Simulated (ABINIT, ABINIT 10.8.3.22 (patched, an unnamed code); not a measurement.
# BaO (Fm-3m): changed settings of a GW run in ABINIT

A base run on BaO (Fm-3m), then changed inputs.

Main program and level: ABINIT 10.8.3.22 (patched build); LDA and many-body steps on it, plane waves.

The database entry behind the starting cell differs from later determinations by our own check (about 0.7 % short), so it need not match the best structure at ambient conditions.

**1. The starting structure**

It takes space group Fm-3m (No. 225, cubic). Conventional cell: a = 5.500 Å, b = 5.500 Å, c = 5.500 Å, α = 90.00°, β = 90.00°, γ = 90.00°. Nearest to Ba lie 6 O at 2.75 Å. Nearest to O lie 6 Ba at 2.75 Å. Farther neighbours and most contacts between anions are not listed.

The cell and positions come from the Crystallography Open Database and are kept as given unless a step says otherwise. Spin-orbit coupling is left out unless a step names it.

**2. Screening, 4×4×4 mesh, 46 bands, screening to 114.3 eV**

This step: ABINIT 10.8.3.22 (patched build); RPA screening on LDA, plane waves, norm-conserving pseudopotentials.

The RPA dielectric matrix is built and inverted for each q.

run.abi reads:

```
acell 3*1.0 Angstrom
rprim 
  -0.000000000000 2.750000000000 2.750000000000
  2.750000000000 -0.000000000000 2.750000000000
  2.750000000000 2.750000000000 -0.000000000000
ntypat 2
znucl 56 8
natom 2
typat 1 2
xred 
  0.000000000000 0.000000000000 0.000000000000
  0.500000000000 0.500000000000 0.500000000000
pp_dirpath "pseudos"
pseudos "Ba.upf, O.upf"
ecut 36
ngkpt 4 4 4
nshiftk 1
shiftk 0 0 0
kptopt 1
chksymbreak 0
istwfk *1
occopt 1
irdwfk 1
optdriver 3
nband 46
ecuteps 4.2
inclvkb 2
awtr 1
symchi 1
indata_prefix "in"
outdata_prefix "out"
tmpdata_prefix "tmp"
```

Command:

```
abinit run.abi > log
```

Output:

```text
.Version 10.8.3.22 of ABINIT. v10.8.2 released Aug 2026.

 Symmetries : space group Fm -3 m (#225); Bravais cF (face-center cubic)
[... echo of the input left out ...]
== DATASET  1 ==================================================================
-   mpi_nproc: 1, omp_nthreads: -1 (-1 if OMP is not activated)

--- !DatasetInfo
iteration_state: {dtset: 1, }
dimensions: {natom: 2, nkpt: 8, mband: 46, nsppol: 1, nspinor: 1, nspden: 1, mpw: 2914, }
cutoff_energies: {ecut:  36.0, pawecutdg:  -1.0, }
electrons: {nelect:   1.60000000E+01, charge:   0.00000000E+00, occopt:   1.00000000E+00, tsmear:   1.00000000E-02, }

 SCREENING: Calculation of the susceptibility and dielectric matrices

 Based on a program developped by R.W. Godby, V. Olevano, G. Onida, and L. Reining.
 Incorporated in ABINIT by V. Olevano, G.-M. Rignanese, and M. Torrent.
.Using double precision arithmetic ; gwpc =  8

[... cell and pseudopotentials left out ...]
--------------------------------------------------------------------------------

 ==== K-mesh for the wavefunctions ====
 Number of points in the irreducible wedge :     8
[... list of points left out ...]
 Together with 48 symmetry operations and time-reversal symmetry
 yields    64 points in the full Brillouin Zone.

 ==== Q-mesh for the screening function ====
 Number of points in the irreducible wedge :     8
[... list of points left out ...]
 Together with 48 symmetry operations and time-reversal symmetry
 yields    64 points in the full Brillouin Zone.

 setmesh: FFT mesh size selected  =    27x   27x   27
          total number of points  =        19683

 vcoul_init : cutoff-mode = AUXILIARY_FUNCTION
 q-points for optical limit:   1
     1)      0.000010    0.000020    0.000030

- screening: taking advantage of time-reversal symmetry
- Maximum band index for partially occupied states nbvw = 8
- Remaining bands to be divided among processors   nbcw = 38
- Number of bands treated by each node ~38

 Number of electrons calculated from density =   16.0000; Expected =   16.0000
 average of density, n =  0.057003
 r_s =    1.6119
 omega_plasma =   23.0305 [eV]

 calculating chi0 at frequencies [eV] :
  1    0.000000E+00    0.000000E+00
  2    0.000000E+00    2.303049E+01

--------------------------------------------------------------------------------
  q-point number  1        q = ( 0.000000, 0.000000, 0.000000) [r.l.u.]
--------------------------------------------------------------------------------
[... chi0 elements left out ...]
 For q-point:  0.000010 0.000020 0.000030
  dielectric constant =   4.3463
  dielectric constant without local fields =   4.8213

  Average fulfillment of the sum rule on Im[epsilon] for q-point    1 :     60.02  [%]
[... wings left out ...]
  q-point number  2        q = ( 0.250000, 0.000000, 0.000000) [r.l.u.]
--------------------------------------------------------------------------------
[... chi0 elements left out ...]
  Average fulfillment of the sum rule on Im[epsilon] for q-point    2 :     80.40  [%]

 [... 6 further q-points ...]
```

The job ended after 18 s (1 MPI rank of Arm Neoverse V1, shared host; peak memory 0.2 GiB).

Numbers from this step:

* ε∞ with local fields, on this mesh, along the program's q direction: 4.346
* the same without local fields: 4.821
* plasma frequency: 23.03 eV
* plane waves in the screening matrix: 113

Local fields lower ε∞ by 10 %. On a Γ-centred mesh this coarse the value itself is usually too large, while a short band sum pulls it down.

**3. Base**

The self-energy is evaluated for the states that the input lists, and the levels follow from it, in one-shot runs by the linearised quasiparticle equation.

This step: G0W0 on LDA, plane waves, norm-conserving pseudopotentials.

run.abi: that of step 2 with these lines changed.

```diff
@@ -23,8 +23,17 @@
 irdwfk 1
-optdriver 3
+optdriver 4
 nband 46
+gwcalctyp 0
+ecutsigx 36
+symsigma 1
+nkptgw 2
+kptgw 
+  0.5000000000 0.5000000000 0.0000000000
+  0.0000000000 0.0000000000 0.0000000000
+bdgw 
+  6 10
+  6 12
 ecuteps 4.2
-inclvkb 2
-awtr 1
-symchi 1
+irdscr 1
+ppmodel 1
 indata_prefix "in"
```

Command:

```
abinit run.abi > log
```

Output:

```text
.Version 10.8.3.22 of ABINIT. v10.8.2 released Aug 2026.

 Symmetries : space group Fm -3 m (#225); Bravais cF (face-center cubic)
[... echo of the input left out ...]
== DATASET  1 ==================================================================
-   mpi_nproc: 1, omp_nthreads: -1 (-1 if OMP is not activated)

--- !DatasetInfo
iteration_state: {dtset: 1, }
dimensions: {natom: 2, nkpt: 8, mband: 46, nsppol: 1, nspinor: 1, nspden: 1, mpw: 2914, }
cutoff_energies: {ecut:  36.0, pawecutdg:  -1.0, }
electrons: {nelect:   1.60000000E+01, charge:   0.00000000E+00, occopt:   1.00000000E+00, tsmear:   1.00000000E-02, }

 SIGMA: Calculation of the GW corrections

 Based on a program developped by R.W. Godby, V. Olevano, G. Onida, and L. Reining.
 Incorporated in ABINIT by V. Olevano, G.-M. Rignanese, and M. Torrent.
.Using double precision arithmetic ; gwpc =  8

[... cell and pseudopotentials left out ...]
--------------------------------------------------------------------------------

 ==== K-mesh for the wavefunctions ====
 Number of points in the irreducible wedge :     8
[... list of points left out ...]
 Together with 48 symmetry operations and time-reversal symmetry
 yields    64 points in the full Brillouin Zone.

 ==== Q-mesh for screening function ====
 Number of points in the irreducible wedge :     8
[... list of points left out ...]
 Together with 48 symmetry operations and time-reversal symmetry
 yields    64 points in the full Brillouin Zone.

 vcoul_init : cutoff-mode = AUXILIARY_FUNCTION
 q-points for optical limit:   1
     1)      0.000010    0.000020    0.000030
 setmesh: FFT mesh size selected  =    40x   40x   40
          total number of points  =        64000

 Number of electrons calculated from density =   16.0000; Expected =   16.0000
 average of density, n =  0.057003
 r_s =    1.6119
 omega_plasma =   23.0305 [eV]

 === KS Band Gaps ===
  >>>> For spin  1
   Minimum direct gap =   1.8012 [eV], located at k-point      :   0.5000  0.5000  0.0000
   Fundamental gap    =   1.8012 [eV], Top of valence bands at :   0.5000  0.5000  0.0000
                                       Bottom of conduction at :   0.5000  0.5000  0.0000
 SIGMA fundamental parameters:
 PLASMON POLE MODEL  1
 number of plane-waves for SigmaX                 2891
 number of plane-waves for SigmaC and W            113
 number of plane-waves for wavefunctions          2891
 number of bands                                    46
 number of independent spin polarizations            1
 number of spinorial components                      1
 number of k-points in IBZ                           8
 number of q-points in IBZ                           8
 number of symmetry operations                      48
 number of k-points in BZ                           64
 number of q-points in BZ                           64
 number of frequencies for dSigma/dE                 9
 frequency step for dSigma/dE [eV]                0.25
 number of omega for Sigma on real axis              0
 max omega for Sigma on real axis  [eV]           0.00
 zcut for avoiding poles [eV]                     0.10

 EPSILON^-1 parameters (SCR file):
 dimension of the eps^-1 matrix on file            113
 dimension of the eps^-1 matrix used               113
 number of plane-waves for wavefunctions          2891
 number of bands                                    46
 number of q-points in IBZ                           8
 number of frequencies                               2
 number of real frequencies                          1
 number of imag frequencies                          1

 matrix elements of self-energy operator (all in [eV])

 Perturbative Calculation

--- !SelfEnergy_ee
iteration_state: {dtset: 1, }
kpoint     : [   0.500,    0.500,    0.000, ]
spin       : 1
KS_gap     :    1.801
QP_gap     :    3.093
Delta_QP_KS:    1.292
data: !SigmaeeData |
     Band     E0 <VxcDFT>   SigX SigC(E0)      Z dSigC/dE  Sig(E)    E-E0       E
        6   5.226 -18.429 -23.463   4.606   0.770  -0.298 -18.759  -0.329   4.897
        7   5.226 -18.429 -23.463   4.606   0.770  -0.298 -18.759  -0.329   4.897
        8   5.446 -18.417 -23.293   4.442   0.775  -0.290 -18.753  -0.336   5.110
        9   7.248  -9.085  -4.483  -3.472   0.847  -0.181  -8.128   0.956   8.204
       10  11.511 -11.877  -6.696  -3.636   0.837  -0.195 -10.585   1.293  12.804

--- !SelfEnergy_ee
iteration_state: {dtset: 1, }
kpoint     : [   0.000,    0.000,    0.000, ]
spin       : 1
KS_gap     :    3.878
QP_gap     :    5.199
Delta_QP_KS:    1.322
data: !SigmaeeData |
     Band     E0 <VxcDFT>   SigX SigC(E0)      Z dSigC/dE  Sig(E)    E-E0       E
        6   4.993 -18.277 -23.455   4.728   0.768  -0.302 -18.623  -0.346   4.647
[...]
10  10.087 -10.115  -4.929  -3.749   0.842  -0.188  -8.904   1.210  11.297
       11  10.087 -10.115  -4.929  -3.749   0.842  -0.188  -8.904   1.210  11.297
       12  10.087 -10.115  -4.929  -3.749   0.842  -0.188  -8.904   1.210  11.297

== END DATASET(S) ==============================================================
================================================================================

 -outvars: echo values of variables after computation  --------
           etotal      0.0000000000E+00
            nband          46
             nkpt           8
          spgroup         225
 [... the other variables as echoed above ...]

 Calculation completed.
```

It took 7.3 s on 1 MPI rank; peak memory 0.21 GiB.

Numbers from this step:

| Quantity | Value |
| --- | --- |
| G0W0 gap on the points computed | 3.094 eV |
| starting gap on the mesh | 1.801 eV |
| k of the valence top | 0.5, 0.5, 0 |
| k of the conduction bottom | 0.5, 0.5, 0 |
| Z at the valence top | 0.775 |
| Z at the conduction bottom | 0.847 |
| least direct G0W0 gap on the computed points | 3.094 eV |

The gap on the mesh goes from 1.80 eV to 3.09 eV, a correction of +1.29 eV.

**4. Smaller part of the screening matrix**

run.abi: that of step 3 with these lines changed.

```diff
@@ -35,3 +35,3 @@
   6 12
-ecuteps 4.2
+ecuteps 1.1
 irdscr 1
```

Command:

```
abinit run.abi > log
```

Output:

```text
.Version 10.8.3.22 of ABINIT. v10.8.2 released Aug 2026.

 Symmetries : space group Fm -3 m (#225); Bravais cF (face-center cubic)
[... echo of the input left out ...]
== DATASET  1 ==================================================================
-   mpi_nproc: 1, omp_nthreads: -1 (-1 if OMP is not activated)

--- !DatasetInfo
iteration_state: {dtset: 1, }
dimensions: {natom: 2, nkpt: 8, mband: 46, nsppol: 1, nspinor: 1, nspden: 1, mpw: 2914, }
cutoff_energies: {ecut:  36.0, pawecutdg:  -1.0, }
electrons: {nelect:   1.60000000E+01, charge:   0.00000000E+00, occopt:   1.00000000E+00, tsmear:   1.00000000E-02, }

 SIGMA: Calculation of the GW corrections

 Based on a program developped by R.W. Godby, V. Olevano, G. Onida, and L. Reining.
 Incorporated in ABINIT by V. Olevano, G.-M. Rignanese, and M. Torrent.
.Using double precision arithmetic ; gwpc =  8

[... cell and pseudopotentials left out ...]
--------------------------------------------------------------------------------

 ==== K-mesh for the wavefunctions ====
 Number of points in the irreducible wedge :     8
[... list of points left out ...]
 Together with 48 symmetry operations and time-reversal symmetry
 yields    64 points in the full Brillouin Zone.

 ==== Q-mesh for screening function ====
 Number of points in the irreducible wedge :     8
[... list of points left out ...]
 Together with 48 symmetry operations and time-reversal symmetry
 yields    64 points in the full Brillouin Zone.

 vcoul_init : cutoff-mode = AUXILIARY_FUNCTION
 q-points for optical limit:   1
     1)      0.000010    0.000020    0.000030
 setmesh: FFT mesh size selected  =    40x   40x   40
          total number of points  =        64000

 Number of electrons calculated from density =   16.0000; Expected =   16.0000
[...]
number of omega for Sigma on real axis              0
 max omega for Sigma on real axis  [eV]           0.00
 zcut for avoiding poles [eV]                     0.10

 EPSILON^-1 parameters (SCR file):
 dimension of the eps^-1 matrix on file            113
 dimension of the eps^-1 matrix used                15
 number of plane-waves for wavefunctions          2891
 number of bands                                    46
 number of q-points in IBZ                           8
 number of frequencies                               2
 number of real frequencies                          1
 number of imag frequencies                          1

 matrix elements of self-energy operator (all in [eV])

 Perturbative Calculation

--- !SelfEnergy_ee
iteration_state: {dtset: 1, }
kpoint     : [   0.500,    0.500,    0.000, ]
spin       : 1
KS_gap     :    1.801
QP_gap     :    3.686
Delta_QP_KS:    1.885
data: !SigmaeeData |
     Band     E0 <VxcDFT>   SigX SigC(E0)      Z dSigC/dE  Sig(E)    E-E0       E
        6   5.226 -18.429 -23.463   3.832   0.815  -0.226 -19.409  -0.980   4.246
        7   5.226 -18.429 -23.463   3.832   0.815  -0.226 -19.409  -0.980   4.246
        8   5.446 -18.417 -23.293   3.720   0.819  -0.221 -19.363  -0.946   4.500
[...]
--- !SelfEnergy_ee
iteration_state: {dtset: 1, }
kpoint     : [   0.000,    0.000,    0.000, ]
spin       : 1
KS_gap     :    3.878
QP_gap     :    5.702
Delta_QP_KS:    1.824
data: !SigmaeeData |
     Band     E0 <VxcDFT>   SigX SigC(E0)      Z dSigC/dE  Sig(E)    E-E0       E
[...]
11  10.087 -10.115  -4.929  -3.698   0.847  -0.180  -8.854   1.261  11.348
       12  10.087 -10.115  -4.929  -3.698   0.847  -0.180  -8.854   1.261  11.348

== END DATASET(S) ==============================================================
================================================================================

 -outvars: echo values of variables after computation  --------
           etotal      0.0000000000E+00
            nband          46
             nkpt           8
          spgroup         225
 [... the other variables as echoed above ...]

 Calculation completed.
```

Run time: 3.8 s. Hardware: 1 MPI rank; peak memory 0.19 GiB.

Numbers from this step:

```
G0W0 gap on the points computed              : 3.686 eV
starting gap on the mesh                     : 1.801 eV
k of the valence top                         : 0.5, 0.5, 0
k of the conduction bottom                   : 0.5, 0.5, 0
Z at the valence top                         : 0.819
Z at the conduction bottom                   : 0.85
least direct G0W0 gap on the computed points : 3.686 eV
```

**5. Another k mesh than the file's**

run.abi: that of step 4 with these lines changed.

```diff
@@ -15,3 +15,3 @@
 ecut 36
-ngkpt 4 4 4
+ngkpt 5 5 5
 nshiftk 1
@@ -35,3 +35,3 @@
   6 12
-ecuteps 1.1
+ecuteps 4.2
 irdscr 1
```

Command:

```
abinit run.abi > log
```

Output:

```text
.Version 10.8.3.22 of ABINIT. v10.8.2 released Aug 2026.

 Symmetries : space group Fm -3 m (#225); Bravais cF (face-center cubic)
================================================================================
 Values of the parameters that define the memory need of the present run
     intxc =       0    ionmov =       0      iscf =       7    lmnmax =       6
     lnmax =       6     mgfft =      40  mpssoang =       3    mqgrid =    3001
     natom =       2  nloc_mem =       1    nspden =       1   nspinor =       1
    nsppol =       1      nsym =      48    n1xccc =    2501    ntypat =       2
    occopt =       1   xclevel =       1
-    mband =          46        mffmem =           1         mkmem =          10
       mpw =        2901          nfft =       64000          nkpt =          10
================================================================================
  Rough estimation (10% accuracy) of disk space for files :
================================================================================

--------------------------------------------------------------------------------
------------- Echo of variables that govern the present computation ------------
--------------------------------------------------------------------------------
 -outvars: echo values of preprocessed input variables --------
            acell      1.8897261259E+00  1.8897261259E+00  1.8897261259E+00 Bohr

             bdgw           6      10       6      12
      chksymbreak           0
             ecut      3.60000000E+01 Hartree
          ecuteps      4.20000000E+00 Hartree
         ecutsigx      3.60000000E+01 Hartree
          ecutwfn      3.60000000E+01 Hartree
-          fftalg         112
           irdscr           1
           irdwfk           1

[...]
SIGMA: Calculation of the GW corrections

 Based on a program developped by R.W. Godby, V. Olevano, G. Onida, and L. Reining.
 Incorporated in ABINIT by V. Olevano, G.-M. Rignanese, and M. Torrent.
.Using double precision arithmetic ; gwpc =  8

 Real(R)+Recip(G) space primitive vectors, cartesian coordinates (Bohr,Bohr^-1):
 R(1)=  0.0000000  5.1967468  5.1967468  G(1)= -0.0962140  0.0962140  0.0962140
 R(2)=  5.1967468  0.0000000  5.1967468  G(2)=  0.0962140 -0.0962140  0.0962140
 R(3)=  5.1967468  5.1967468  0.0000000  G(3)=  0.0962140  0.0962140 -0.0962140
 Unit cell volume ucvol=  2.8068854E+02 bohr^3
 Angles (23,13,12)=  6.00000000E+01  6.00000000E+01  6.00000000E+01 degrees

--- Pseudopotential description ------------------------------------------------
- Ba Generated using ONCVPSP code by D. R. Hamann
- 56.00000  10.00000  180309                  znucl, zion, pspdat
12 -1012 2 -1 1912                            pspcod,pspxc,lmax,lloc,mmax
     nproj     2     2     2
  pspatm : epsatm=   25.95172157
         --- l  ekb(1:nproj) -->
[...]
pspatm: atomic psp has been read  and splines computed

- O Generated using ONCVPSP code by D. R. Hamann
-  8.00000   6.00000  201201                  znucl, zion, pspdat
12 -1012 2 -1 926                             pspcod,pspxc,lmax,lloc,mmax
     nproj     2     2     1
  pspatm : epsatm=    6.27558587
         --- l  ekb(1:nproj) -->
             0    6.026028    0.816167
             1   -4.798959   -1.172522
             2   -1.033686
 pspatm: atomic psp has been read  and splines computed

   5.15636919E+02                                ecore*ucvol(ha*bohr**3)
--------------------------------------------------------------------------------

--- !ERROR
message: |
    Cannot continue, basic dimensions/parameters reported in the header do not agree with input file.
    Check consistency between the content of the WFK external file and the input file.

--- from the log ---
Cannot continue, basic dimensions/parameters reported in the header do not agree with input file.
    Check consistency between the content of the WFK external file and the input file.
```

Elapsed: 1.6 s, on 1 MPI rank; peak memory 0.05 GiB.

The run stopped with an error after 1.6 s.

The program's words: Cannot continue, basic dimensions/parameters reported in the header do not agree with input file. Check consistency between the content of the WFK external file and the input file.

The fault put into this input: another k mesh than the file's.

**6. The runs together**

Times are wall times on 1 MPI rank of Arm Neoverse V1, shared host, good to a factor of about two. A run's time includes the screening step that it read.

```
                                 run   mesh  bands  screening cutoff (eV)  DFT gap (eV)  gap on the mesh (eV)  direct (eV)  ε∞ used  time
                                base  4×4×4     46                  114.3         1.801                 3.094        3.094     4.35  25 s
smaller part of the screening matrix  4×4×4     46                   29.9         1.801                 3.686        3.686     4.35  22 s
```

**7. What came out**

```yaml
base: 3.094 eV
smaller_part_of_the_screening_matrix: 3.686 eV
known_limits: not at the basis limit; no spin-orbit coupling; coarse k mesh
```

**Reading.** Smaller part of the screening matrix: +0.592 eV against base (keys changed: ecuteps). Bands and cutoff are finite, so the gap is not at the basis limit. The miss can reach some tenths of an eV and take either sign; the mesh is an error of its own. In the G0W0 runs levels were corrected at 2 k points alone, so a gap called «on the mesh» is the least over those, and an edge elsewhere would be missed. The 4×4×4 mesh is coarse for this cell, which bears on the long-range parts of exchange and screening. The many-body steps are scalar-relativistic: spin-orbit coupling is not in them.

[Paths, hosts, dates, memory and timing lines, banners, echoed tables and standing remarks are left out of the program output.]

[Logs are printed without paths, hosts, clocks, repeated set-up lines and the standing remarks that a program may print on its own settings, such as how far it seeks lower states.]

[Runs of the session that timed out or met a known fault of the program may be left out.]

[Hosts, paths, dates, database ids (printed as entryN), source tags and the programs' standing remarks are cut or masked in the printed files.]

[G0W0 gaps are taken among the corrected bands and points alone; a level outside them can change the order at an edge.]

[Where the unnamed code stands beside ABINIT at settings called matched, ABINIT's density can come from a denser mesh and the files from another edition; pairs whose starting gaps differed by over 0.03 eV were left out, so agreement reads better than it is.]
